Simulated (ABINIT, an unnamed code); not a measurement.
# Excitons of CdSe (F-43m): kernels and approximations, part 2 of 2

Aim: the absorption spectrum of CdSe (F-43m) with electron-hole interaction, and what each part of the kernel does.

ABINIT 10.8.3 and the unnamed code; PBE and many-body steps on it, plane waves. Known limits of the many-body steps: not at the basis limit; mesh may overstate the screening; no spin-orbit coupling; coarse k mesh; bindings not settled in the k mesh.

So far. Step 8 (Dielectric constant by perturbation theory): The field response gives a mean ε∞ of 7.91, which the model screening below takes as its input. Step 10 (Empty states on the mesh, 6×6×6 mesh, 36 bands): On this mesh the gap is 0.842 eV.

**11. Denser, shifted k mesh (6×6×6) (continued)**

The ε₂ has structure finer than the step of the table below, so its rows give means over 0.25 eV, whole bins alone (the curve runs from 0 to 6.95 eV). Peaks (eV: height): BSE 1.250: 5.85, 2.700: 5.41, 3.400: 9.48, 4.400: 6.60, 5.450: 8.75; no electron-hole interaction 1.450: 5.15, 2.950: 4.32, 3.700: 7.63, 5.000: 6.75, 5.750: 10.4; Kohn-Sham, no shift 0.850: 5.13, 2.300: 4.29, 3.100: 7.60, 4.350: 6.75, 5.150: 10.5.

Mean over the three Cartesian directions of q; broadening 0.15 eV; transition window only. Limits: finite bands, cutoff and mesh; no spin-orbit coupling; exciton not shown settled in the k mesh. The ε₂ by photon energy; means over each step:

| photon energy (eV) | BSE | no electron-hole interaction | Kohn-Sham, no shift |
| --- | --- | --- | --- |
| 0.25 | 0.105 | 0.0600 | 0.258 |
| 0.50 | 0.258 | 0.137 | 0.891 |
| 0.75 | 0.600 | 0.270 | 3.50 |
| 1.00 | 1.97 | 0.602 | 3.13 |
| 1.25 | 4.89 | 2.05 | 1.26 |
| 1.50 | 2.37 | 4.25 | 1.25 |
| 1.75 | 1.36 | 1.82 | 2.74 |
| 2.00 | 2.40 | 1.10 | 3.23 |
| 2.25 | 4.14 | 2.02 | 4.01 |
| 2.50 | 4.69 | 3.17 | 3.39 |
| 2.75 | 4.95 | 3.63 | 4.11 |
| 3.00 | 4.30 | 3.93 | 7.11 |
| 3.25 | 7.86 | 3.31 | 5.99 |
| 3.50 | 8.24 | 5.94 | 4.54 |
| 3.75 | 5.13 | 7.09 | 5.27 |
| 4.00 | 5.46 | 4.75 | 6.20 |
| 4.25 | 6.16 | 4.93 | 6.49 |
| 4.50 | 6.39 | 5.77 | 6.12 |
| 4.75 | 5.97 | 6.39 | 5.32 |
| 5.00 | 4.90 | 6.55 | 8.20 |
| 5.25 | 6.55 | 5.41 | 9.44 |
| 5.50 | 8.35 | 6.43 | 7.12 |
| 5.75 | 6.06 | 9.83 | 6.16 |
| 6.00 | 5.04 | 7.94 | 5.91 |
| 6.25 | 4.73 | 6.46 | 5.25 |
| 6.50 | 4.40 | 6.09 | 5.02 |
| 6.75 | 3.95 | 5.57 | 5.15 |

**12. Empty states on the mesh, 8×8×8 mesh, 36 bands**

This step: DFT, PBE, plane waves, norm-conserving pseudopotentials.

Input file run.abi:

```
acell 3*1.0 Angstrom
rprim 
  -0.000000000000 3.070271198600 3.070271198600
  3.070271198600 -0.000000000000 3.070271198600
  3.070271198600 3.070271198600 0.000000000000
ntypat 2
znucl 48 34
natom 2
typat 1 2
xred 
  0.000000000000 0.000000000000 0.000000000000
  0.750000000000 0.750000000000 0.750000000000
pp_dirpath "pseudos"
pseudos "Cd.upf, Se.upf"
ecut 48
ngkpt 8 8 8
nshiftk 1
shiftk 0.11 0.21 0.31
kptopt 3
chksymbreak 0
iscf -2
irdden 1
istwfk *1
nband 36
nbdbuf 4
tolwfr 1e-09
nstep 60
prtvol 0
indata_prefix "in"
outdata_prefix "out"
tmpdata_prefix "tmp"
```

On the command line:

```bash
> OMP_NUM_THREADS=1 mpirun -n 8 abinit run.abi > log
```

This step gave:

- gap: 0.7358 eV
- k of the valence top: 0.0138, 0.0263, 0.0388
- k of the conduction bottom: 0.0138, 0.0263, 0.0388
- least direct gap: 0.7358 eV
- k points computed: 512
- lowest point of the top converged band, above the valence top: 12.23 eV

On this mesh the gap is 0.736 eV.

**13. Denser, shifted k mesh (8×8×8)**

This step: Bethe-Salpeter equation on PBE with a scissors shift, plane waves, norm-conserving pseudopotentials.

run.abi, as its differences from that of step 12:

```diff
@@ -20,10 +20,23 @@
 chksymbreak 0
-iscf -2
+istwfk *1
+occopt 1
+irdwfk 1
+optdriver 99
+bs_calctype 1
+mbpt_sciss 0.612 eV
+bs_loband 20
+nband 24
+bs_exchange_term 1
+bs_coulomb_term 21
+bs_coupling 0
+bs_algorithm 2
+bs_freq_mesh 0 7 0.05 eV
+zcut 0.15 eV
+ecuteps 3
+ecutwfn 24
+inclvkb 2
+mdf_epsinf 7.91
 irdden 1
-istwfk *1
-nband 36
-nbdbuf 4
-tolwfr 1e-09
-nstep 60
-prtvol 0
+bs_haydock_niter 300
+bs_haydock_tol -0.02 0
 indata_prefix "in"
```

Elapsed: 2.1 min, on 8 MPI ranks; peak memory 15 GiB.

Numbers from this step:

```yaml
direct_gap_of_the_transition_levels: 1.348 eV
transitions_in_the_window: 3072
coulomb_term_of_one_mesh_cell: 0.1670 eV
```

**14. Negative scissors**

run.abi, as its differences from that of step 13:

```diff
@@ -15,6 +15,6 @@
 ecut 48
-ngkpt 8 8 8
+ngkpt 4 4 4
 nshiftk 1
-shiftk 0.11 0.21 0.31
-kptopt 3
+shiftk 0 0 0
+kptopt 1
 chksymbreak 0
@@ -25,3 +25,3 @@
 bs_calctype 1
-mbpt_sciss 0.612 eV
+mbpt_sciss -3.0 eV
 bs_loband 20
@@ -29,14 +29,11 @@
 bs_exchange_term 1
-bs_coulomb_term 21
+bs_coulomb_term 11
 bs_coupling 0
-bs_algorithm 2
-bs_freq_mesh 0 7 0.05 eV
+bs_algorithm 1
+bs_freq_mesh 0 1 0.05 eV
 zcut 0.15 eV
-ecuteps 3
+ecuteps 4
 ecutwfn 24
 inclvkb 2
-mdf_epsinf 7.91
-irdden 1
-bs_haydock_niter 300
-bs_haydock_tol -0.02 0
+irdscr 1
 indata_prefix "in"
```

Wall time 4.3 s (8 MPI ranks); peak memory 0.78 GiB.

The run stopped with an error after 4.3 s.

The program's words: The integral of the imaginary of dielectric function is negative !!!

The fault put into this input: negative scissors.

**15. The runs together**

Times are wall times on 8 MPI ranks of Intel Xeon Platinum 8488C (Sapphire Rapids), shared host, good to a factor of about two.

| run | mesh | transitions | broadening (eV) | direct gap (eV) | lowest state (eV) | binding (eV) | mesh cell's term (eV) | tallest peak (eV) | height | time |
| --- | --- | --- | --- | --- | --- | --- | --- | --- | --- | --- |
| excitons | 4×4×4 | 384 | 0.15 | 1.159 | 1.110 | 0.049 | 0.052 | 1.10 | 90.4 | 4.4 s |
| triplet (no exchange term) | 4×4×4 | 384 | 0.15 | 1.159 | 1.095 | 0.064 | 0.052 | - | - | 4.4 s |
| beyond Tamm-Dancoff | 4×4×4 | 384 | 0.15 | 1.159 | 1.110 | 0.049 | 0.052 | 1.10 | 89.6 | 7.6 s |
| model screening | 4×4×4 | 384 | 0.15 | 1.159 | - | - | 0.334 | 0.85 | 87.4 | 4.6 s |
| denser, shifted k mesh (6×6×6) | 6×6×6 | 1296 | 0.15 | 1.454 | - | - | 0.223 | 3.40 | 9.48 | 31 s |
| denser, shifted k mesh (8×8×8) | 8×8×8 | 3072 | 0.15 | 1.348 | - | - | 0.167 | 5.35 | 8.54 | 2.1 min |

**16. What came out**

```yaml
excitons: lowest state 1.110 eV (not settled in the k mesh)
triplet_no_exchange_term: lowest state 1.095 eV (not settled in the k mesh)
beyond_tamm_dancoff: lowest state 1.110 eV (not settled in the k mesh)
model_screening: tallest peak 0.8 eV
denser_shifted_k_mesh_6x6x6: tallest peak 3.4 eV
denser_shifted_k_mesh_8x8x8: tallest peak 5.3 eV
```

On the 4×4×4 mesh the lowest exciton lies at 1.110 eV, 0.049 eV below the direct gap; one cell of the mesh carries a screened Coulomb term of 0.05 eV, so this binding is not shown settled. Triplet (no exchange term), against «excitons (4×4×4)»: the lowest state moves by −0.014 eV (keys changed: bs_exchange_term and bs_freq_mesh). Triplets are dark. Beyond Tamm-Dancoff, against «excitons (4×4×4)»: the lowest state stays within 0.01 eV (keys changed: bs_coupling and bs_freq_mesh). Model screening, against «excitons (4×4×4)»: the tallest peak goes from 1.10 eV to 0.85 eV (keys changed: bs_coulomb_term, bs_algorithm, irdscr, mdf_epsinf, irdden, bs_haydock_niter and bs_haydock_tol). Denser, shifted k mesh (6×6×6), against «model screening (4×4×4)»: the tallest peak goes from 0.85 eV to 3.40 eV (keys changed: ngkpt, shiftk, kptopt and ecuteps). Denser, shifted k mesh (8×8×8), against «denser, shifted k mesh (6×6×6)»: the tallest peak goes from 3.40 eV to 5.35 eV (keys changed: ngkpt). For «beyond Tamm-Dancoff» the program prints the energy to 0.01 eV alone, so further digits and smaller shifts mean nothing. A rigid shift treats all transitions alike. In the G0W0 table the openings from the upper filled bands to the empty bands at the same k run from +0.61 to +0.76 eV (median +0.76), where the shift is +0.61 eV, so peaks stand off by such differences. Lines within a few meV of each other can be one level split by numerical noise, or distinct levels. Screening is static and electronic alone, and only transitions inside the band window count. The many-body steps are scalar-relativistic: spin-orbit coupling is not in them.

[Paths, hosts, dates, memory and timing lines, banners, echoed tables and standing remarks are left out of the program output.]

[Logs are printed without paths, hosts, clocks, repeated set-up lines and the standing remarks that a program may print on its own settings, such as how far it seeks lower states.]

[Runs of the session that timed out or met a known fault of the program may be left out.]

[Hosts, paths, dates, database ids (printed as entryN), source tags and the programs' standing remarks are cut or masked in the printed files.]

[G0W0 gaps are taken among the corrected bands and points alone; a level outside them can change the order at an edge.]

[Where the unnamed code stands beside ABINIT at settings called matched, ABINIT's density can come from a denser mesh and the files from another edition; pairs whose starting gaps differed by over 0.03 eV were left out, so agreement reads better than it is.]
